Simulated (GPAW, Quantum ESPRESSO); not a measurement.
# S K ELNES/XANES of Na2S (Fm-3m) from DFT

Do two independent programs agree on the S K edge of Na2S (Fm-3m)? The same cell and functional are run with XSpectra and with GPAW.

Calculated with Quantum ESPRESSO 7.5; core-hole supercells, plane-wave PAW LDA (first program; GPAW 26.7.0 follows as the second).

This is a report of a sequence of runs, with most program output left out.

The database entry behind the starting cell differs from later determinations by our own check (about 0.15 % long), so it need not match the best structure at ambient conditions.

### Step 1. The starting structure

Symmetry: Fm-3m, No. 225, cubic system. The conventional cell has a = 6.547 Å, b = 6.547 Å, c = 6.547 Å, α = 90.00°, β = 90.00°, γ = 90.00°. Nearest to S lie 8 Na at 2.83 Å. Nearest to Na lie 4 S at 2.83 Å. Farther neighbours and most contacts between anions are not listed.

As a file:

```cif
data_structure
_symmetry_space_group_name_H-M 'P 1'
_symmetry_Int_Tables_number 1
_cell_length_a 4.6294
_cell_length_b 4.6294
_cell_length_c 4.6294
_cell_angle_alpha 60.000
_cell_angle_beta 60.000
_cell_angle_gamma 60.000
_cell_volume 70.16
loop_
_atom_site_label
_atom_site_type_symbol
_atom_site_fract_x
_atom_site_fract_y
_atom_site_fract_z
_atom_site_occupancy
S1 S 0.00000 0.00000 0.00000 1
Na2 Na 0.75000 0.75000 0.75000 1
Na3 Na 0.25000 0.25000 0.25000 1
```

### Step 2. Ground state of the crystal (Quantum ESPRESSO)

The ground state comes first: it tells whether the system has a gap, which decides how the excited electron is treated.

The PAW data sets are made with ld1.x, with reconstruction data.

File scf.in:

```
&control
   calculation='scf', prefix='x', pseudo_dir='../pp', outdir='tmp', tprnfor=.true.
/
&system
   ibrav=0, nat=3, ntyp=2, nbnd=16
   ecutwfc=62, ecutrho=360
   occupations='smearing', smearing='mv', degauss=0.015
/
&electrons
   conv_thr=3.0e-08, electron_maxstep=120
   mixing_beta=0.5
/
ATOMIC_SPECIES
S3 1.0 S.lda-nl-kjpaw.UPF
Na 1.0 Na.lda-spnl-kjpaw.UPF
CELL_PARAMETERS angstrom
  0.00000000 3.27350000 3.27350000
  3.27350000 0.00000000 3.27350000
  3.27350000 3.27350000 0.00000000
ATOMIC_POSITIONS crystal
S3   0.00000000 0.00000000 0.00000000
Na   0.75000000 0.75000000 0.75000000
Na   0.25000000 0.25000000 0.25000000
K_POINTS automatic
7 7 7 0 0 0
```

On the command line:

```
OMP_NUM_THREADS=1 mpirun --oversubscribe --bind-to none -np 4 pw.x -nk 4 -in scf.in > scf.out
```

Elapsed: 5.8 s, on 4 MPI ranks of Arm Neoverse V1, shared host; peak memory 0.09 GiB.

Absorbing atoms carry a label of their own (element plus a letter or digit), as the spectrum program needs them as separate species.

The mesh shows a gap of 2.23 eV, so the hole is first treated in a charged cell, without the excited electron.

### Step 3. Spectrum without a core hole, S atom 1 (Quantum ESPRESSO)

Without a hole the spectrum is the empty density of states of the right symmetry on the absorber, weighted by matrix elements. It needs only the small cell and serves as the baseline.

The absorber has 8 Na at 2.83 Å (cubic, site symmetry m-3m).

File xspectra.in:

```
&input_xspectra
   calculation='xanes_dipole', edge='K'
   prefix='x', outdir='tmp', xiabs=1, xe0=2.692
   xonly_plot=.false., x_save_file='xanes.sav'
   xniter=3000, xcheck_conv=20, xerror=0.005
   xcoordcrys=.false., xepsilon(1)=1, xepsilon(2)=0, xepsilon(3)=0
/
&plot
   xnepoint=413, xemin=-10, xemax=45, terminator=.true., cut_occ_states=.true.
   xgamma=0.4
/
&pseudos
   filecore='../S.wfc'
/
&cut_occ
   cut_desmooth=0.1, cut_stepl=0.05, cut_stepu=0.05, cut_ierror=1e-5
/
6 6 6 0 0 0
```

On the command line:

```
OMP_NUM_THREADS=1 mpirun --oversubscribe --bind-to none -np 4 xspectra.x -nk 4 -in xspectra.in > xspectra.out
```

Wall time 62 s (4 MPI ranks); peak memory 0.08 GiB; 4.1 min of CPU time.

The S K spectrum, S atom 1, no core hole (energy from the lowest empty level; intensity scaled to a mean of 1 over the first 20 eV; the points at xe0, where the cut of filled states can leave a spike, are interpolated):

```tsv
E (eV)	intensity
-2.0	0.04
-1.5	0.04
-1.0	0.05
-0.5	0.07
0.0	0.10
0.5	0.16
1.0	0.27
1.5	0.47
2.0	0.74
2.5	0.90
3.0	0.73
3.5	0.93
4.0	1.18
4.5	1.37
5.0	1.88
5.5	1.47
6.0	1.03
6.5	1.00
7.0	0.87
7.5	0.71
8.0	0.64
8.5	0.64
9.0	0.69
9.5	0.95
10.0	0.85
10.5	0.97
11.0	1.32
11.5	1.88
12.0	1.85
12.5	1.01
13.0	0.65
13.5	0.66
14.0	1.09
14.5	1.50
15.0	1.44
15.5	1.17
16.0	1.07
16.5	0.87
17.0	0.90
17.5	1.00
18.0	1.17
18.5	1.20
19.0	0.98
19.5	1.10
20.0	0.97
20.5	0.90
21.0	0.85
21.5	0.92
22.0	0.90
22.5	0.70
23.0	0.66
23.5	0.59
24.0	0.39
24.5	0.37
25.0	0.36
25.5	0.37
26.0	0.34
26.5	0.49
27.0	0.70
27.5	0.57
28.0	0.63
28.5	0.83
29.0	0.87
29.5	0.97
30.0	1.07
30.5	1.11
31.0	0.90
31.5	0.74
32.0	0.80
```

Main maxima below 24 eV (height): 2.6 eV (0.92), 5.0 eV (1.89), 9.6 eV (0.97), 11.7 eV (2.04), 14.8 eV (1.56), 18.3 eV (1.31) and 19.7 eV (1.17). A K edge sees empty p states on the absorber.

### Step 4. Another broadening

The final state's lifetime shortens with energy, so measured features broaden above the edge; the saved Lanczos coefficients are redrawn with a width that grows.

File xspectra_plot.in:

```
&input_xspectra
   calculation='xanes_dipole', edge='K'
   prefix='x', outdir='tmp', xiabs=1, xe0=2.692
   xonly_plot=.true., x_save_file='xanes.sav'
   xniter=3000, xcheck_conv=20, xerror=0.005
   xcoordcrys=.false., xepsilon(1)=1, xepsilon(2)=0, xepsilon(3)=0
/
&plot
   xnepoint=413, xemin=-10, xemax=45, terminator=.true., cut_occ_states=.true.
   gamma_mode='variable', gamma_energy(1)=4, gamma_energy(2)=25, gamma_value(1)=0.3, gamma_value(2)=2.5
/
&pseudos
   filecore='../S.wfc'
/
&cut_occ
   cut_desmooth=0.1, cut_stepl=0.05, cut_stepu=0.05, cut_ierror=1e-5
/
6 6 6 0 0 0
```

On the command line:

```
OMP_NUM_THREADS=1 xspectra.x -in xspectra_plot.in > xspectra_plot.out
```

The job ended after 3.2 s (1 MPI rank; peak memory 0.05 GiB).

With a Lorentzian half width 0.3 eV up to 4 eV, rising linearly to 2.5 eV at 25 eV (counted from xe0, 1.1 eV below the zero used here), the maxima are 2.0 eV (0.82), 2.6 eV (1.07), 5.0 eV (1.77), 11.6 eV (1.34) and 14.8 eV (1.15).

### Step 5. Reference energy of the supercell (Quantum ESPRESSO)

The photon energy needs a difference of total energies, so the cell and mesh of the coming hole run are first run without a hole.

File scf.in:

```
&control
   calculation='scf', prefix='x', pseudo_dir='../pp', outdir='tmp', tprnfor=.true.
/
&system
   ibrav=0, nat=12, ntyp=2, nbnd=52
   ecutwfc=62, ecutrho=360
   occupations='fixed'
/
&electrons
   conv_thr=1.2e-07, electron_maxstep=120
   mixing_beta=0.5
/
ATOMIC_SPECIES
S 1.0 S.lda-nl-kjpaw.UPF
Na 1.0 Na.lda-spnl-kjpaw.UPF
CELL_PARAMETERS angstrom
  0.00000000 0.00000000 6.54700000
  6.54700000 0.00000000 0.00000000
  0.00000000 6.54700000 0.00000000
ATOMIC_POSITIONS crystal
S    0.00000000 0.00000000 0.00000000
S    0.00000000 0.50000000 0.50000000
S    0.50000000 0.50000000 0.00000000
S    0.50000000 0.00000000 0.50000000
Na   0.75000000 0.75000000 0.75000000
Na   0.75000000 0.25000000 0.25000000
Na   0.25000000 0.25000000 0.75000000
Na   0.25000000 0.75000000 0.25000000
Na   0.25000000 0.25000000 0.25000000
Na   0.25000000 0.75000000 0.75000000
Na   0.75000000 0.75000000 0.25000000
Na   0.75000000 0.25000000 0.75000000
K_POINTS automatic
3 3 3 0 0 0
```

On the command line:

```
OMP_NUM_THREADS=1 mpirun --oversubscribe --bind-to none -np 4 pw.x -nk 4 -in scf.in > scf.out
```

The job ended after 15 s (4 MPI ranks; peak memory 0.25 GiB; 60 s of CPU time).

Reference energy: -78535.527 eV with the cores included.

### Step 6. The atom with a core hole (Quantum ESPRESSO)

The frozen core must hold the hole, so the absorber gets a data set of its own.

File S.lda-nl-kjpaw-1sch.ld1.in:

```
&input
   title='S', zed=16., rel=1, iswitch=3, dft='PZ',
   config='1s1 2s2 2p6 3s2 3p5 3d-1'
/
&inputp
   file_pseudopw='S.lda-nl-kjpaw-1sch.UPF', author='',
   lpaw=.true.,
   pseudotype=3,
   lloc=2,
   which_augfun='PSQ',
   rmatch_augfun_nc=.true.,
   nlcc=.true.,
   new_core_ps=.true.,
   rcore=1.5,
   tm=.true.,
   zval=7,
   lgipaw_reconstruction=.true., use_paw_as_gipaw=.true.
/
5
3S  1  0  2.00  0.00  1.50  1.70  0.0
3S  1  0  0.00  6.00  1.50  1.70  0.0
3P  2  1  5.00  0.00  1.50  1.70  0.0
3P  2  1  0.00  3.00  1.50  1.70  0.0
3D  3  2  0.00  1.50  1.60  1.60  0.0
```

On the command line:

```
ld1.x < S.lda-nl-kjpaw-1sch.ld1.in > S.lda-nl-kjpaw-1sch.ld1.out
```

The job ended after 0.73 s (1 MPI rank; peak memory 0.12 GiB).

Removing the core electron and adding it to the valence shell costs the free atom 2471.4 eV.

### Step 7. Supercell with FCH, S atom 1 (Quantum ESPRESSO)

The holes are 6.5 Å apart. The excited electron is left out and a uniform background balances the charge.

Changes to scf.in since step 5:

```diff
@@ -4,5 +4,6 @@
 &system
-   ibrav=0, nat=12, ntyp=2, nbnd=52
+   ibrav=0, nat=12, ntyp=3, nbnd=52
    ecutwfc=62, ecutrho=360
    occupations='fixed'
+   tot_charge=1
 /
@@ -13,2 +14,3 @@
 ATOMIC_SPECIES
+S0 1.0 S.lda-nl-kjpaw-1sch.UPF
 S 1.0 S.lda-nl-kjpaw.UPF
@@ -20,3 +22,3 @@
 ATOMIC_POSITIONS crystal
-S    0.00000000 0.00000000 0.00000000
+S0   0.00000000 0.00000000 0.00000000
 S    0.00000000 0.50000000 0.50000000
```

On the command line:

```
OMP_NUM_THREADS=1 mpirun --oversubscribe --bind-to none -np 4 pw.x -nk 4 -in scf.in > scf.out
```

The job ended after 16 s (4 MPI ranks; peak memory 0.25 GiB).

Energy with the hole: -76065.789 eV, cores included.

### Step 8. Spectrum with FCH, S atom 1 (Quantum ESPRESSO)

The Lanczos recursion gives the spectrum without computing empty bands; each polarisation needs a run of its own on the full k mesh. xe0 is set between filled and empty states, and states below it are cut. The file of filecore holds the core orbital, taken from the hole-free data set.

Changes to xspectra.in since step 3:

```diff
@@ -2,3 +2,3 @@
    calculation='xanes_dipole', edge='K'
-   prefix='x', outdir='tmp', xiabs=1, xe0=2.692
+   prefix='x', outdir='tmp', xiabs=1, xe0=2.7607
    xonly_plot=.false., x_save_file='xanes.sav'
@@ -17,2 +17,2 @@
 /
-6 6 6 0 0 0
+4 4 4 0 0 0
```

On the command line:

```
OMP_NUM_THREADS=1 mpirun --oversubscribe --bind-to none -np 4 xspectra.x -nk 4 -in xspectra.in > xspectra.out
```

The job ended after 2.9 min (4 MPI ranks; peak memory 0.19 GiB; 12 min of CPU time).

The S K spectrum, S atom 1, full core hole (charged cell) (energy from the lowest empty level; intensity scaled to a mean of 1 over the first 20 eV; the points at xe0, where the cut of filled states can leave a spike, are interpolated):

```tsv
E (eV)	intensity
-2.0	0.04
-1.0	0.06
0.0	0.10
1.0	0.28
2.0	0.80
3.0	0.94
4.0	1.65
5.0	1.70
6.0	0.75
7.0	0.64
8.0	0.65
9.0	0.83
10.0	1.68
11.0	1.55
12.0	1.00
13.0	1.00
14.0	0.95
15.0	1.52
16.0	0.75
17.0	0.97
18.0	0.87
19.0	0.95
20.0	0.93
21.0	0.76
22.0	0.71
23.0	0.58
24.0	0.44
25.0	0.42
26.0	0.39
27.0	0.72
28.0	1.05
29.0	0.88
30.0	1.30
31.0	1.24
32.0	0.87
```

Main maxima below 24 eV (height): 4.7 eV (1.91), 10.2 eV (1.80), 12.7 eV (1.04), 14.8 eV (1.57), 17.4 eV (1.04) and 19.5 eV (1.25). 

The hole costs E(hole) − E(ground) = 2469.74 eV, and the lowest empty level of the hole cell lies at 3.70 eV, which puts the zero at 2473.44 eV. One term is added: -16.82 eV, since the hole is spin-paired here and a spin-polarised one costs that much less in the free atom (computed apart). The photon energy is then 2456.62 eV. The functional and the charged cell's background leave an error in such absolute values: in the free atom LDA prices this hole 9.1 eV below PBE (computed apart), and PBE is itself good to a few eV.

### Step 9. Another broadening

Changes to xspectra_plot.in since step 4:

```diff
@@ -2,3 +2,3 @@
    calculation='xanes_dipole', edge='K'
-   prefix='x', outdir='tmp', xiabs=1, xe0=2.692
+   prefix='x', outdir='tmp', xiabs=1, xe0=2.7607
    xonly_plot=.true., x_save_file='xanes.sav'
@@ -17,2 +17,2 @@
 /
-6 6 6 0 0 0
+4 4 4 0 0 0
```

On the command line:

```
OMP_NUM_THREADS=1 xspectra.x -in xspectra_plot.in > xspectra_plot.out
```

Run time: 1.7 s. Hardware: 1 MPI rank; peak memory 0.05 GiB.

With a Lorentzian half width 0.3 eV up to 4 eV, rising linearly to 2.5 eV at 25 eV (counted from xe0, 0.9 eV below the zero used here), the maxima are 4.5 eV (1.89), 10.4 eV (1.37) and 14.7 eV (1.12).

### Step 10. Supercell with XCH, S atom 1 (Quantum ESPRESSO)

The holes are 6.5 Å apart. The excited electron is kept in the cell, where it fills the lowest empty states and screens the hole.

Changed against the first core-hole run: core hole to XCH.

Changes to scf.in since step 7:

```diff
@@ -4,6 +4,5 @@
 &system
-   ibrav=0, nat=12, ntyp=3, nbnd=52
+   ibrav=0, nat=12, ntyp=3, nbnd=60
    ecutwfc=62, ecutrho=360
-   occupations='fixed'
-   tot_charge=1
+   occupations='smearing', smearing='gaussian', degauss=0.003
 /
```

On the command line:

```
OMP_NUM_THREADS=1 mpirun --oversubscribe --bind-to none -np 4 pw.x -nk 4 -in scf.in > scf.out
```

The job ended after 16 s (4 MPI ranks; peak memory 0.26 GiB).

Energy with the hole: -76061.033 eV, cores included.

### Step 11. Excitation energy, S atom 1 (Quantum ESPRESSO)

With the excited electron kept in the cell the system stays neutral, and the energy difference is an excitation energy by itself. In a small cell that electron takes up a good share of the lowest empty band, or all of one, which shifts the value from the true onset.

The total-energy difference is 2474.49 eV. With the free-atom term of -16.82 eV for this edge, the photon energy is 2457.67 eV.

### Step 12. The field without a hole (GPAW)

The second program starts from its own ground state, on the same cell and functional.

File scf.py:

```python
import numpy as np
from ase import Atoms
from ase.parallel import parprint, paropen
from gpaw import GPAW, PW, FermiDirac, Mixer, MixerDif, setup_paths
from gpaw.test import gen
setup_paths.insert(0, '.')
gen('S', name='nch1s', xcname='LDA', corehole=(1, 0, 0), write_xml=True)
from gpaw.mpi import world
world.barrier()

atoms = Atoms('SNa2',
    cell=[[0, 3.2735, 3.2735],
     [3.2735, 0, 3.2735],
     [3.2735, 3.2735, 0]],
    scaled_positions=[[0, 0, 0],
     [0.75, 0.75, 0.75],
     [0.25, 0.25, 0.25]],
    pbc=True)
atoms.calc = calc = GPAW(legacy_gpaw=True, mode=PW(500, force_complex_dtype=True), xc='LDA', setups={0: 'nch1s'},
    kpts={'size': (7, 7, 7), 'gamma': True}, occupations=FermiDirac(0.05),
    charge=0, mixer=Mixer(0.1, 5, 50), maxiter=150,
    convergence={'density': 0.0001, 'eigenstates': 1e-6}, txt='scf.txt')
energy = atoms.get_potential_energy() + calc.get_reference_energy()
ef = calc.get_fermi_level()
out = dict(energy=energy, fermi=ef, forces=atoms.get_forces().tolist())
parprint(f'all-electron energy {energy:.4f} eV, Fermi level {ef:.4f} eV')
ev = np.array([[calc.get_eigenvalues(k, s) for k in range(len(calc.get_ibz_k_points()))] for s in range(calc.get_number_of_spins())])
out['homo'], out['lumo'], out['counts'] = ev[ev < ef].max(), ev[ev > ef].min(), sorted(set((ev < ef).sum((0, 2)).tolist()))
out['filled'] = (ev[:, 0] < ef).sum(1).tolist()
import json
with paropen('out.json', 'w') as f:
    json.dump(out, f)
```

On the command line:

```
OMP_NUM_THREADS=1 mpirun -n 4 gpaw python scf.py
```

The mesh shows a gap of 2.24 eV, so the hole is first treated in a charged cell, without the excited electron.

### Step 13. Spectrum without a core hole, S atom 1 (GPAW)

Without a hole the spectrum is the empty density of states of the right symmetry on the absorber, weighted by matrix elements. It needs only the small cell and serves as the baseline. The data set with a hole of occupation 0 only carries the core orbital.

File xas.py:

```python
import numpy as np
from ase import Atoms
from ase.parallel import parprint, paropen
from gpaw import GPAW, PW, FermiDirac, Mixer, MixerDif, setup_paths
from gpaw.test import gen
setup_paths.insert(0, '.')
gen('S', name='nch1s', xcname='LDA', corehole=(1, 0, 0), write_xml=True)
from gpaw.mpi import world
world.barrier()

atoms = Atoms('SNa2',
    cell=[[0, 3.2735, 3.2735],
     [3.2735, 0, 3.2735],
     [3.2735, 3.2735, 0]],
    scaled_positions=[[0, 0, 0],
     [0.75, 0.75, 0.75],
     [0.25, 0.25, 0.25]],
    pbc=True)
atoms.calc = calc = GPAW(legacy_gpaw=True, mode=PW(500, force_complex_dtype=True), xc='LDA', setups={0: 'nch1s'},
    kpts={'size': (7, 7, 7), 'gamma': True}, occupations=FermiDirac(0.02),
    charge=0, mixer=Mixer(0.1, 5, 50), maxiter=150,
    convergence={'density': 0.0001, 'eigenstates': 1e-6}, txt='scf.txt')
energy = atoms.get_potential_energy() + calc.get_reference_energy()
ef = calc.get_fermi_level()
out = dict(energy=energy, fermi=ef, forces=atoms.get_forces().tolist())
parprint(f'all-electron energy {energy:.4f} eV, Fermi level {ef:.4f} eV')
ev = np.array([[calc.get_eigenvalues(k, s) for k in range(len(calc.get_ibz_k_points()))] for s in range(calc.get_number_of_spins())])
out['homo'], out['lumo'], out['counts'] = ev[ev < ef].max(), ev[ev > ef].min(), sorted(set((ev < ef).sum((0, 2)).tolist()))
out['filled'] = (ev[:, 0] < ef).sum(1).tolist()

from ase.units import Ha
from gpaw.xas import dipole_matrix_elements
nb = int(calc.get_number_of_electrons() / 2) + 45
top, nb = nb, nb + 8 + nb // 12
nscf = calc.fixed_density(kpts={'size': (6, 6, 6), 'gamma': True}, nbands=nb,
    convergence={'bands': top, 'eigenstates': 5e-3}, maxiter=60, txt='nscf.txt')
cell = atoms.cell.array
ops = [cell.T @ U.T @ np.linalg.inv(cell.T) for U in nscf.wfs.kd.symmetry.op_scc]
filled = [10]  # bands filled in the ground state, by spin
E = np.arange(-25, 34, 0.1)
fwhm = np.interp(E, [4, 25], [0.9, 3.5])
Y, X, zero, highest = 0, 0, 1e9, 1e9
for spin in range(nscf.get_number_of_spins()):
    wfs = nscf.wfs
    mine = wfs.bd.get_slice()  # this rank's bands
    A = dipole_matrix_elements(wfs.setups[0])
    eps = np.zeros((wfs.kd.nibzkpts, nb))
    d = np.zeros((3, A.shape[1], wfs.kd.nibzkpts, nb), complex)
    for kpt in wfs.kpt_u:
        if kpt.s == spin and 0 in kpt.P_ani:
            eps[kpt.k, mine] = kpt.eps_n * Ha
            d[:, :, kpt.k, mine] = (kpt.weight * wfs.nspins / 2) ** 0.5 * np.inner(A, kpt.P_ani[0])
    world.sum(eps)
    world.sum(d)
    T = np.einsum('amkn,bmkn->abkn', d, d.conj()).real
    T = sum(np.einsum('ai,ijkn,bj->abkn', R, T, R) for R in ops) / len(ops)
    empty = np.ones_like(eps, bool) & (np.arange(nb) >= filled[spin])
    zero, highest = min(zero, eps[empty].min()), min(highest, eps[:, top - 1].min())
    lines = [(eps, T, empty)] if spin == 0 else lines + [(eps, T, empty)]
for eps, T, empty in lines:
    f = np.einsum('aakn->akn', T).reshape(3, -1)
    x = eps.ravel() - zero
    w = np.interp(x, E, fwhm) / 2.35482
    g = np.exp(-0.5 * ((E[:, None] - x) / w) ** 2) / (w * (2 * np.pi) ** 0.5)
    Y = Y + (f * empty.ravel()) @ g.T
    X = X + (f * ~empty.ravel()) @ g.T
out.update(E=E.round(2).tolist(), xas=Y.tolist(), xes=X.tolist(), zero=zero, valid=highest - zero, nk=len(eps), nb=nb)
for i in range(0, len(E), 10):
    parprint(f'{E[i]:7.2f}', *(f'{v:10.3e}' for v in Y[:, i]))
import json
with paropen('out.json', 'w') as f:
    json.dump(out, f)
```

On the command line:

```
OMP_NUM_THREADS=1 mpirun -n 4 gpaw python xas.py
```

The S K spectrum, S atom 1, no core hole (energy from the lowest empty level; intensity scaled to a mean of 1 over the first 20 eV):

```tsv
E (eV)	intensity
-2.0	0.00
-1.5	0.00
-1.0	0.00
-0.5	0.00
0.0	0.01
0.5	0.07
1.0	0.18
1.5	0.47
2.0	0.84
2.5	0.98
3.0	0.70
3.5	0.90
4.0	1.28
4.5	1.65
5.0	2.13
5.5	1.66
6.0	1.06
6.5	0.91
7.0	0.82
7.5	0.64
8.0	0.55
8.5	0.57
9.0	0.68
9.5	0.81
10.0	0.92
10.5	1.12
11.0	1.43
11.5	1.66
12.0	1.56
12.5	1.19
13.0	0.88
13.5	0.84
14.0	1.02
14.5	1.21
15.0	1.28
15.5	1.21
16.0	1.09
16.5	1.00
17.0	0.97
17.5	0.99
18.0	1.03
18.5	1.05
19.0	1.04
19.5	1.00
20.0	0.96
20.5	0.91
21.0	0.86
21.5	0.81
22.0	0.75
22.5	0.68
23.0	0.60
23.5	0.52
24.0	0.45
24.5	0.40
25.0	0.37
25.5	0.37
26.0	0.39
26.5	0.43
27.0	0.49
27.5	0.56
28.0	0.63
28.5	0.70
29.0	0.77
29.5	0.83
30.0	0.87
30.5	0.88
31.0	0.88
31.5	0.86
```

Main maxima below 24 eV (height): 2.5 eV (0.98), 5.0 eV (2.13), 11.6 eV (1.67), 15.0 eV (1.28) and 18.6 eV (1.05). 

The same matrix elements for filled bands give the S K emission of S atom 1 (ground-state approximation; energy from the lowest empty level, largest value 1):

```tsv
E (eV)	emission
-24.00	0.00
-23.25	0.00
-22.50	0.00
-21.75	0.00
-21.00	0.00
-20.25	0.00
-19.50	0.00
-18.75	0.00
-18.00	0.00
-17.25	0.00
-16.50	0.00
-15.75	0.00
-15.00	0.00
-14.25	0.00
-13.50	0.00
-12.75	0.00
-12.00	0.00
-11.25	0.00
-10.50	0.00
-9.75	0.00
-9.00	0.00
-8.25	0.00
-7.50	0.00
-6.75	0.00
-6.00	0.00
-5.25	0.00
-4.50	0.03
-3.75	0.38
-3.00	0.79
-2.25	0.72
-1.50	0.04
-0.75	0.00
0.00	0.00
0.75	0.00
1.50	0.00
2.25	0.00
3.00	0.00
```

Emission maxima: -2.6 eV (1.00).

### Step 14. Reference energy of the supercell (GPAW)

Total energies of two programs can't be mixed, so the cell and mesh of GPAW's hole run get a reference energy of their own.

Changes to scf.py since step 12:

```diff
@@ -10,12 +10,21 @@
 
-atoms = Atoms('SNa2',
-    cell=[[0, 3.2735, 3.2735],
-     [3.2735, 0, 3.2735],
-     [3.2735, 3.2735, 0]],
+atoms = Atoms('S4Na8',
+    cell=[[0, 0, 6.547],
+     [6.547, 0, 0],
+     [0, 6.547, 0]],
     scaled_positions=[[0, 0, 0],
+     [0, 0.5, 0.5],
+     [0.5, 0.5, 0],
+     [0.5, 0, 0.5],
      [0.75, 0.75, 0.75],
-     [0.25, 0.25, 0.25]],
+     [0.75, 0.25, 0.25],
+     [0.25, 0.25, 0.75],
+     [0.25, 0.75, 0.25],
+     [0.25, 0.25, 0.25],
+     [0.25, 0.75, 0.75],
+     [0.75, 0.75, 0.25],
+     [0.75, 0.25, 0.75]],
     pbc=True)
 atoms.calc = calc = GPAW(legacy_gpaw=True, mode=PW(500, force_complex_dtype=True), xc='LDA', setups={0: 'nch1s'},
-    kpts={'size': (7, 7, 7), 'gamma': True}, occupations=FermiDirac(0.05),
+    kpts={'size': (3, 3, 3), 'gamma': True}, occupations=FermiDirac(0.02),
     charge=0, mixer=Mixer(0.1, 5, 50), maxiter=150,
```

On the command line:

```
OMP_NUM_THREADS=1 mpirun -n 4 gpaw python scf.py
```

Reference energy: -78531.615 eV with the cores included.

[end of part 1 of 2]

[Logs are printed without paths, hosts, clocks, repeated set-up lines and the standing remarks that a program may print on its own settings, such as how far it seeks lower states.]

[Hosts, paths, dates, database ids (printed as entryN), source tags and the programs' standing remarks are cut or masked in the printed files.]

[Lists of maxima count a maximum above −3 eV only where it reaches 4 % of the highest in the window and stands out from its surroundings by 2 % of it (1.5 % where it reaches 55 %); shoulders and weaker maxima are passed over, and of the rest the first, up to two pre-edge ones and the few strongest are named.]
